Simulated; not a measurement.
# Calculated records

**SrC2 (I4/mmm): from the cell to its phonons**

It takes space group I4/mmm (No. 139, tetragonal). Conventional cell: a = 3.991 Å, b = 3.991 Å, c = 6.684 Å, α = 90.00°, β = 90.00°, γ = 90.00°. Nearest to Sr lie 10 C at 2.72 to 2.89 Å. Nearest to C lie 1 C at 1.25 Å and 5 Sr at 2.72 to 2.89 Å. Farther neighbours are not listed.

```
method                                                  : DFT LDA, scalar-relativistic, plane waves, PAW
program                                                 : unnamed code
settings of one run                                     : cutoff 420 eV, 12×12×12 k-mesh, 2×2×2 q-mesh, fixed occupations
cost                                                    : 5 runs, 4.1 min in all on 4 threads of Arm Neoverse V1, shared host (the runs of this entry)
notes                                                   : The program’s warnings: phonon interpolation lacks quadrupole term and vibrations at or below zero. The program warns that the interpolation holds no quadrupole term, so branches close to Γ can be off in this crystal. The q mesh stands for a supercell only 8.0 Å across, so branches between the solved wavevectors are rough. These are harmonic frequencies at zero temperature: anharmonic shifts, linewidths and thermal expansion are left out.
space group after relaxation (within 0.01 Å)            : I4/mmm
volume per atom                                         : 17.7 Å³
gap on the k-mesh                                       : 1.28 eV
highest optical mode at the zone centre (no LO-TO term) : 1892 cm⁻¹
top of the zone-centre spectrum with the field          : 1892 cm⁻¹
lowest optical zone-centre mode                         : 207 cm⁻¹
mean high-frequency dielectric constant                 : 3.81
mean static dielectric constant                         : 9.53
largest Born charge (third of the trace)                : 2.34 e
lowest mode on the q mesh (acoustic modes at Γ apart)   : -130 cm⁻¹
highest frequency on the path or at a solved wavevector : 1898 cm⁻¹
imaginary modes on the 2×2×2 q mesh                     : yes
```

Modes are clearly imaginary (beyond 10i cm⁻¹) at 1 of the 4 irreducible wavevectors, most at q = (0, 0, -0.5) (130.4i cm⁻¹), so this structure is not a minimum of the energy. Without the field, the optical modes at Γ span 207 to 1892 cm⁻¹.

[Logs are printed without paths, hosts, clocks, repeated set-up lines and the standing remarks that a program may print on its own settings, such as how far it seeks lower states.]

[Hosts, paths, dates, database ids (printed as entryN), source tags and the programs' standing remarks are cut or masked in the printed files.]
